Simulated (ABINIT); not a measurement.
# Beyond one shot: BiTeI (P3m1)

How far does self-consistency move the gap of BiTeI (P3m1)?

Main program and level: ABINIT 10.8.3; LDA and many-body steps on it, plane waves.

**The experiments to reproduce.**

- Gap 0.38 eV: onset of interband transitions in optical conductivity (n-type crystal, Fermi level in conduction band); infrared reflectance, Kramers-Kronig; bulk crystal (single crystal, n-type about 5e19 cm-3) (“Temperature dependent infrared spectroscopy of the Rashba spin-splitting semiconductor BiTeI”, 2012, arxiv:1209.1656).

**1. Starting point**

It takes space group P3m1 (No. 156, trigonal). Conventional cell: a = 4.339 Å, b = 4.339 Å, c = 6.854 Å, α = 90.00°, β = 90.00°, γ = 120.00°. Nearest to Bi lie 3 Te at 3.02 Å and 3 I at 3.25 Å. Nearest to Te lie 3 Bi at 3.02 Å. I has 3 Bi at 3.25 Å nearest. Farther neighbours and most contacts between anions are not listed.

 The runs that relaxed it are not among those shown. Spin-orbit coupling is left out unless a step names it.

**2. Empty states on the mesh, 3×3×2 mesh, 126 bands**

This step: ABINIT 10.8.3; DFT, LDA, plane waves, norm-conserving pseudopotentials.

The sums over transitions need many empty states on a uniform mesh; this step solves for them.

The input, run.abi:

```
acell 3*1.0 Angstrom
rprim 
  4.339000001720 -0.000000000399 0.000000000000
  -2.169500000514 3.757684228710 0.000000000000
  0.000000000000 0.000000000000 6.854000000000
ntypat 3
znucl 83 52 53
natom 3
typat 1 2 3
xred 
  -0.000000000000 -0.000000000000 0.921045105949
  0.666666666667 0.333333333333 0.674954292903
  0.333333333333 0.666666666667 0.223300591148
pp_dirpath "pseudos"
pseudos "Bi.upf, Te.upf, I.upf"
ecut 39
ngkpt 3 3 2
nshiftk 1
shiftk 0 0 0
kptopt 1
chksymbreak 0
iscf -2
irdden 1
istwfk *1
nband 126
nbdbuf 10
tolwfr 1e-09
nstep 60
prtvol 0
indata_prefix "in"
outdata_prefix "out"
tmpdata_prefix "tmp"
```

Launch:

```
> OMP_NUM_THREADS=1 mpirun -n 8 abinit run.abi > log
```

Numbers of over 12 decimals in the logs are rounded to 6 here.

The log of the run:

```text
.Version 10.8.3 of ABINIT. v10.8.2 released Aug 2026.

 Symmetries : space group P3 m 1 (#156); Bravais hP (primitive hexag.)
[... echo of the input left out ...]
== DATASET  1 ==================================================================
-   mpi_nproc: 8, omp_nthreads: 1 (-1 if OMP is not activated)
-    --> not optimal distribution: autoparal keyword recommended in input file <--

--- !DatasetInfo
iteration_state: {dtset: 1, }
dimensions: {natom: 3, nkpt: 6, mband: 126, nsppol: 1, nspinor: 1, nspden: 1, mpw: 8832, }
cutoff_energies: {ecut:  39.0, pawecutdg:  -1.0, }
[...]
1.52651    1.52651    1.54040    1.54040    1.57263    1.58746    1.58746    1.59592
   1.59592    1.62708    1.65954    1.65954    1.66912    1.68996    1.70287    1.71063
   1.71063    1.74631    1.74631    1.76673    1.76676    1.80067
 prteigrs : prtvol=0 or 1, do not print more k-points.

== END DATASET(S) ==============================================================
================================================================================

 -outvars: echo values of variables after computation  --------
            nband         126
             nkpt           6
          spgroup         156
 [... the other variables as echoed above ...]

 Calculation completed.
```

The job ended after 1.7 min (8 MPI ranks of Arm Neoverse N1, shared host; peak memory 0.76 GiB).

This step gave:

| Item | Value |
| --- | --- |
| gap | 1.113 eV |
| k of the valence top | 0, 0, 0.5 |
| k of the conduction bottom | 0, 0, 0.5 |
| least direct gap | 1.113 eV |
| k points computed | 6 |
| lowest point of the top converged band, above the valence top | 40.51 eV |

On this mesh the gap is 1.113 eV.

The density comes from a self-consistent run that is not shown.

**3. Screening, 3×3×2 mesh, 116 bands, screening to 108.8 eV**

The RPA dielectric matrix is built and inverted for each q.

This step: RPA screening on LDA, plane waves, norm-conserving pseudopotentials.

Changes to run.abi since step 2:

```diff
@@ -21,10 +21,11 @@
 chksymbreak 0
-iscf -2
-irdden 1
 istwfk *1
-nband 126
-nbdbuf 10
-tolwfr 1e-09
-nstep 60
-prtvol 0
+occopt 1
+irdwfk 1
+optdriver 3
+nband 116
+ecuteps 4
+inclvkb 2
+awtr 1
+symchi 1
 indata_prefix "in"
```

The log of the run:

```text
.Version 10.8.3 of ABINIT. v10.8.2 released Aug 2026.

 Symmetries : space group P3 m 1 (#156); Bravais hP (primitive hexag.)
[... echo of the input left out ...]
== DATASET  1 ==================================================================
-   mpi_nproc: 8, omp_nthreads: 1 (-1 if OMP is not activated)

--- !DatasetInfo
iteration_state: {dtset: 1, }
dimensions: {natom: 3, nkpt: 6, mband: 116, nsppol: 1, nspinor: 1, nspden: 1, mpw: 8832, }
cutoff_energies: {ecut:  39.0, pawecutdg:  -1.0, }
electrons: {nelect:   6.40000000E+01, charge:   0.00000000E+00, occopt:   1.00000000E+00, tsmear:   1.00000000E-02, }

 SCREENING: Calculation of the susceptibility and dielectric matrices

 Based on a program developped by R.W. Godby, V. Olevano, G. Onida, and L. Reining.
 Incorporated in ABINIT by V. Olevano, G.-M. Rignanese, and M. Torrent.
.Using double precision arithmetic ; gwpc =  8

[... cell and pseudopotentials left out ...]
--------------------------------------------------------------------------------

 ==== K-mesh for the wavefunctions ====
 Number of points in the irreducible wedge :     6
[... list of points left out ...]
 Together with  6 symmetry operations and time-reversal symmetry
 yields    18 points in the full Brillouin Zone.

 ==== Q-mesh for the screening function ====
 Number of points in the irreducible wedge :     6
[... list of points left out ...]
 Together with  6 symmetry operations and time-reversal symmetry
 yields    18 points in the full Brillouin Zone.

 setmesh: FFT mesh size selected  =    27x   27x   50
          total number of points  =        36450

 vcoul_init : cutoff-mode = AUXILIARY_FUNCTION
 q-points for optical limit:   1
     1)      0.000010    0.000020    0.000030

- screening: taking advantage of time-reversal symmetry
- Maximum band index for partially occupied states nbvw = 32
- Remaining bands to be divided among processors   nbcw = 84
- Number of bands treated by each node ~10

 Number of electrons calculated from density =   64.0000; Expected =   64.0000
 average of density, n =  0.084865
 r_s =    1.4117
 omega_plasma =   28.1009 [eV]

 calculating chi0 at frequencies [eV] :
  1    0.000000E+00    0.000000E+00
  2    0.000000E+00    2.810090E+01

--------------------------------------------------------------------------------
  q-point number  1        q = ( 0.000000, 0.000000, 0.000000) [r.l.u.]
--------------------------------------------------------------------------------
[... chi0 elements left out ...]
 For q-point:  0.000010 0.000020 0.000030
  dielectric constant =  15.6273
  dielectric constant without local fields =  18.8814

  Average fulfillment of the sum rule on Im[epsilon] for q-point    1 :     49.72  [%]
[... wings left out ...]
  q-point number  2        q = ( 0.333333, 0.000000, 0.000000) [r.l.u.]
--------------------------------------------------------------------------------
[... chi0 elements left out ...]
  Average fulfillment of the sum rule on Im[epsilon] for q-point    2 :     54.84  [%]

 [... 4 further q-points ...]
```

Elapsed: 73 s, on 8 MPI ranks; peak memory 2.2 GiB; 9.7 min of CPU time.

This step gave:

| Property | Result |
| --- | --- |
| ε∞ with local fields, on this mesh, along the program's q direction | 15.63 |
| the same without local fields | 18.88 |
| plasma frequency | 28.10 eV |
| plane waves in the screening matrix | 299 |

Local fields lower ε∞ by 17 %. On a Γ-centred mesh this coarse the value itself is usually too large, while a short band sum pulls it down.

**4. G0W0**

The self-energy is evaluated for the states that the input lists, and the levels follow from it, in one-shot runs by the linearised quasiparticle equation.

This step: G0W0 on LDA, plane waves, norm-conserving pseudopotentials.

Changes to run.abi since step 3:

```diff
@@ -24,8 +24,17 @@
 irdwfk 1
-optdriver 3
+optdriver 4
 nband 116
+gwcalctyp 0
+ecutsigx 39
+symsigma 1
+nkptgw 2
+kptgw 
+  0.0000000000 0.0000000000 0.5000000000
+  0.0000000000 0.0000000000 0.0000000000
+bdgw 
+  30 35
+  30 35
 ecuteps 4
-inclvkb 2
-awtr 1
-symchi 1
+irdscr 1
+ppmodel 1
 indata_prefix "in"
```

The log of the run:

```text
.Version 10.8.3 of ABINIT. v10.8.2 released Aug 2026.

 Symmetries : space group P3 m 1 (#156); Bravais hP (primitive hexag.)
[... echo of the input left out ...]
== DATASET  1 ==================================================================
-   mpi_nproc: 8, omp_nthreads: 1 (-1 if OMP is not activated)

--- !DatasetInfo
iteration_state: {dtset: 1, }
dimensions: {natom: 3, nkpt: 6, mband: 116, nsppol: 1, nspinor: 1, nspden: 1, mpw: 8832, }
cutoff_energies: {ecut:  39.0, pawecutdg:  -1.0, }
electrons: {nelect:   6.40000000E+01, charge:   0.00000000E+00, occopt:   1.00000000E+00, tsmear:   1.00000000E-02, }

 SIGMA: Calculation of the GW corrections

 Based on a program developped by R.W. Godby, V. Olevano, G. Onida, and L. Reining.
 Incorporated in ABINIT by V. Olevano, G.-M. Rignanese, and M. Torrent.
.Using double precision arithmetic ; gwpc =  8

[... cell and pseudopotentials left out ...]
--------------------------------------------------------------------------------

 ==== K-mesh for the wavefunctions ====
 Number of points in the irreducible wedge :     6
[... list of points left out ...]
 Together with  6 symmetry operations and time-reversal symmetry
 yields    18 points in the full Brillouin Zone.

 ==== Q-mesh for screening function ====
 Number of points in the irreducible wedge :     6
[... list of points left out ...]
 Together with  6 symmetry operations and time-reversal symmetry
 yields    18 points in the full Brillouin Zone.

 vcoul_init : cutoff-mode = AUXILIARY_FUNCTION
 q-points for optical limit:   1
     1)      0.000010    0.000020    0.000030
 setmesh: FFT mesh size selected  =    40x   40x   75
          total number of points  =       120000

 Number of electrons calculated from density =   64.0000; Expected =   64.0000
 average of density, n =  0.084865
 r_s =    1.4117
 omega_plasma =   28.1009 [eV]

 === KS Band Gaps ===
  >>>> For spin  1
   Minimum direct gap =   1.1126 [eV], located at k-point      :   0.0000  0.0000  0.5000
   Fundamental gap    =   1.1126 [eV], Top of valence bands at :   0.0000  0.0000  0.5000
                                       Bottom of conduction at :   0.0000  0.0000  0.5000
 SIGMA fundamental parameters:
 PLASMON POLE MODEL  1
 number of plane-waves for SigmaX                 8785
 number of plane-waves for SigmaC and W            299
 number of plane-waves for wavefunctions          8785
 number of bands                                   116
 number of independent spin polarizations            1
 number of spinorial components                      1
 number of k-points in IBZ                           6
 number of q-points in IBZ                           6
 number of symmetry operations                       6
 number of k-points in BZ                           18
 number of q-points in BZ                           18
 number of frequencies for dSigma/dE                 9
 frequency step for dSigma/dE [eV]                0.25
 number of omega for Sigma on real axis              0
 max omega for Sigma on real axis  [eV]           0.00
 zcut for avoiding poles [eV]                     0.10

 EPSILON^-1 parameters (SCR file):
 dimension of the eps^-1 matrix on file            299
 dimension of the eps^-1 matrix used               299
 number of plane-waves for wavefunctions          8785
 number of bands                                   116
 number of q-points in IBZ                           6
 number of frequencies                               2
 number of real frequencies                          1
 number of imag frequencies                          1

 matrix elements of self-energy operator (all in [eV])

 Perturbative Calculation

--- !SelfEnergy_ee
iteration_state: {dtset: 1, }
kpoint     : [   0.000,    0.000,    0.500, ]
spin       : 1
KS_gap     :    1.113
QP_gap     :    1.587
Delta_QP_KS:    0.474
data: !SigmaeeData |
     Band     E0 <VxcDFT>   SigX SigC(E0)      Z dSigC/dE  Sig(E)    E-E0       E
       30   4.036 -13.201 -15.295   1.876   0.789  -0.267 -13.374  -0.173   3.863
       31   4.036 -13.201 -15.295   1.876   0.789  -0.267 -13.374  -0.173   3.863
       32   4.650 -13.117 -14.061   1.131   0.794  -0.260 -12.969   0.148   4.798
       33   5.763 -11.988  -8.336  -2.879   0.805  -0.243 -11.366   0.622   6.385
       34   6.473 -12.278  -8.579  -2.821   0.800  -0.250 -11.575   0.703   7.176
       35   6.473 -12.278  -8.579  -2.821   0.800  -0.250 -11.575   0.703   7.176

--- !SelfEnergy_ee
iteration_state: {dtset: 1, }
kpoint     : [   0.000,    0.000,    0.000, ]
spin       : 1
KS_gap     :    2.320
QP_gap     :    2.768
Delta_QP_KS:    0.448
data: !SigmaeeData |
     Band     E0 <VxcDFT>   SigX SigC(E0)      Z dSigC/dE  Sig(E)    E-E0       E
[...]
33   6.211 -11.991  -8.406  -2.865   0.800  -0.251 -11.415   0.576   6.787
       34   6.761 -12.608  -8.877  -2.852   0.798  -0.253 -11.907   0.702   7.463
       35   6.761 -12.608  -8.877  -2.852   0.798  -0.253 -11.907   0.702   7.463

== END DATASET(S) ==============================================================
================================================================================

 -outvars: echo values of variables after computation  --------
           etotal      0.0000000000E+00
            nband         116
             nkpt           6
          spgroup         156
 [... the other variables as echoed above ...]

 Calculation completed.
```

The job ended after 18 s (8 MPI ranks; peak memory 1.6 GiB).

Numbers from this step:

| Quantity | Value |
| --- | --- |
| G0W0 gap on the points computed | 1.587 eV |
| starting gap on the mesh | 1.113 eV |
| k of the valence top | 0, 0, 0.5 |
| k of the conduction bottom | 0, 0, 0.5 |
| Z at the valence top | 0.794 |
| Z at the conduction bottom | 0.805 |
| least direct G0W0 gap on the computed points | 1.587 eV |

The gap on the mesh goes from 1.11 eV to 1.59 eV, a correction of +0.47 eV.

**5. QSGW, cycle 1**

This step: QSGW on LDA, plane waves, norm-conserving pseudopotentials.

Changes to run.abi since step 4:

```diff
@@ -26,12 +26,20 @@
 nband 116
-gwcalctyp 0
+gwcalctyp 28
 ecutsigx 39
-symsigma 1
-nkptgw 2
+symsigma 0
+nkptgw 6
 kptgw 
+  0.0000000000 0.0000000000 0.0000000000
+  0.3333333333 0.0000000000 0.0000000000
+  0.3333333333 0.3333333333 0.0000000000
   0.0000000000 0.0000000000 0.5000000000
-  0.0000000000 0.0000000000 0.0000000000
+  0.3333333333 0.0000000000 0.5000000000
+  0.3333333333 0.3333333333 0.5000000000
 bdgw 
-  30 35
-  30 35
+  24 38
+  24 38
+  24 38
+  24 38
+  24 38
+  24 38
 ecuteps 4
@@ -39,2 +47,3 @@
 ppmodel 1
+rhoqpmix 0.3
 indata_prefix "in"
```

The log of the run:

```text
.Version 10.8.3 of ABINIT. v10.8.2 released Aug 2026.

 Symmetries : space group P3 m 1 (#156); Bravais hP (primitive hexag.)
[... echo of the input left out ...]
== DATASET  1 ==================================================================
-   mpi_nproc: 8, omp_nthreads: 1 (-1 if OMP is not activated)

--- !DatasetInfo
iteration_state: {dtset: 1, }
dimensions: {natom: 3, nkpt: 6, mband: 116, nsppol: 1, nspinor: 1, nspden: 1, mpw: 8832, }
cutoff_energies: {ecut:  39.0, pawecutdg:  -1.0, }
electrons: {nelect:   6.40000000E+01, charge:   0.00000000E+00, occopt:   1.00000000E+00, tsmear:   1.00000000E-02, }

 SIGMA: Calculation of the GW corrections

 Based on a program developped by R.W. Godby, V. Olevano, G. Onida, and L. Reining.
 Incorporated in ABINIT by V. Olevano, G.-M. Rignanese, and M. Torrent.
.Using double precision arithmetic ; gwpc =  8

[... cell and pseudopotentials left out ...]
--------------------------------------------------------------------------------

 ==== K-mesh for the wavefunctions ====
 Number of points in the irreducible wedge :     6
[... list of points left out ...]
 Together with  6 symmetry operations and time-reversal symmetry
 yields    18 points in the full Brillouin Zone.

 ==== Q-mesh for screening function ====
 Number of points in the irreducible wedge :     6
[... list of points left out ...]
 Together with  6 symmetry operations and time-reversal symmetry
 yields    18 points in the full Brillouin Zone.

 vcoul_init : cutoff-mode = AUXILIARY_FUNCTION
 q-points for optical limit:   1
     1)      0.000010    0.000020    0.000030
 setmesh: FFT mesh size selected  =    40x   40x   75
          total number of points  =       120000

 Number of electrons calculated from density =   64.0000; Expected =   64.0000
[...]
KS_gap     :    3.567
QP_gap     :    4.484
Delta_QP_KS:    0.917
data: !SigmaeeData |
     Band     E_DFT   <VxcDFT>   E(N-1)  <Hhartree>   SigX  SigC[E(N-1)]    Z     dSigC/dE  Sig[E(N)]  DeltaE  E(N)_pert E(N)_diago
[...]
--- !SelfEnergy_ee
iteration_state: {dtset: 1, }
kpoint     : [   0.333,    0.333,    0.500, ]
spin       : 1
KS_gap     :    2.395
QP_gap     :    3.315
Delta_QP_KS:    0.920
data: !SigmaeeData |
     Band     E_DFT   <VxcDFT>   E(N-1)  <Hhartree>   SigX  SigC[E(N-1)]    Z     dSigC/dE  Sig[E(N)]  DeltaE  E(N)_pert E(N)_diago
[...]
37    11.730    -9.620    11.730    21.350    -4.616    -4.245     1.000     0.000    -8.861     0.759    12.488    12.472
       38    11.753    -9.886    11.753    21.639    -4.910    -4.263     1.000     0.000    -9.173     0.713    12.466    12.500

 New Fermi energy :        2.098756E-01 Ha ,    5.711007E+00 eV

 === QP Band Gaps ===
  >>>> For spin  1
   Minimum direct gap =   1.7394 [eV], located at k-point      :   0.0000  0.0000  0.5000
   Fundamental gap    =   1.7394 [eV], Top of valence bands at :   0.0000  0.0000  0.5000
                                       Bottom of conduction at :   0.0000  0.0000  0.5000

 writing QP data on file : out_QPS

 Convergence of QP corrections
 >>>>> For spin  1 <<<<<
.  kptgw no:  1; Maximum DeltaE = (   0.000   0.000) for band index: 11
.  kptgw no:  2; Maximum DeltaE = (   0.453   0.021) for band index: 11
.  kptgw no:  3; Maximum DeltaE = (   0.513   0.038) for band index: 11
.  kptgw no:  4; Maximum DeltaE = (   0.605  -0.048) for band index: 11
.  kptgw no:  5; Maximum DeltaE = (  -0.521   0.003) for band index: 12
.  kptgw no:  6; Maximum DeltaE = (   0.529  -0.003) for band index: 11

== END DATASET(S) ==============================================================
================================================================================

 -outvars: echo values of variables after computation  --------
           etotal      0.0000000000E+00
            nband         116
             nkpt           6
          spgroup         156
 [... the other variables as echoed above ...]

 Calculation completed.
```

It took 2.7 min on 8 MPI ranks; peak memory 3.3 GiB.

Numbers from this step:

| Property | Result |
| --- | --- |
| quasiparticle gap on the mesh | 1.740 eV |
| gap of the density functional on the mesh | 1.113 eV |
| k of the valence top | 0, 0, 0.5 |
| k of the conduction bottom | 0, 0, 0.5 |
| Z at the valence top | 1 |
| Z at the conduction bottom | 1 |
| least direct quasiparticle gap on the computed points | 1.740 eV |

Against G0W0 in ABINIT (3×3×2 mesh, 116 bands, screening to 108.8 eV, Godby-Needs plasmon pole), the gap moves by +0.153 eV.

[end of part 1 of 3]

[Paths, hosts, dates, memory and timing lines, banners, echoed tables and standing remarks are left out of the program output.]

[Logs are printed without paths, hosts, clocks, repeated set-up lines and the standing remarks that a program may print on its own settings, such as how far it seeks lower states.]

[Runs of the session that timed out or met a known fault of the program may be left out.]

[Hosts, paths, dates, database ids (printed as entryN), source tags and the programs' standing remarks are cut or masked in the printed files.]

[G0W0 gaps are taken among the corrected bands and points alone; a level outside them can change the order at an edge.]

[Where the unnamed code stands beside ABINIT at settings called matched, ABINIT's density can come from a denser mesh and the files from another edition; pairs whose starting gaps differed by over 0.03 eV were left out, so agreement reads better than it is.]
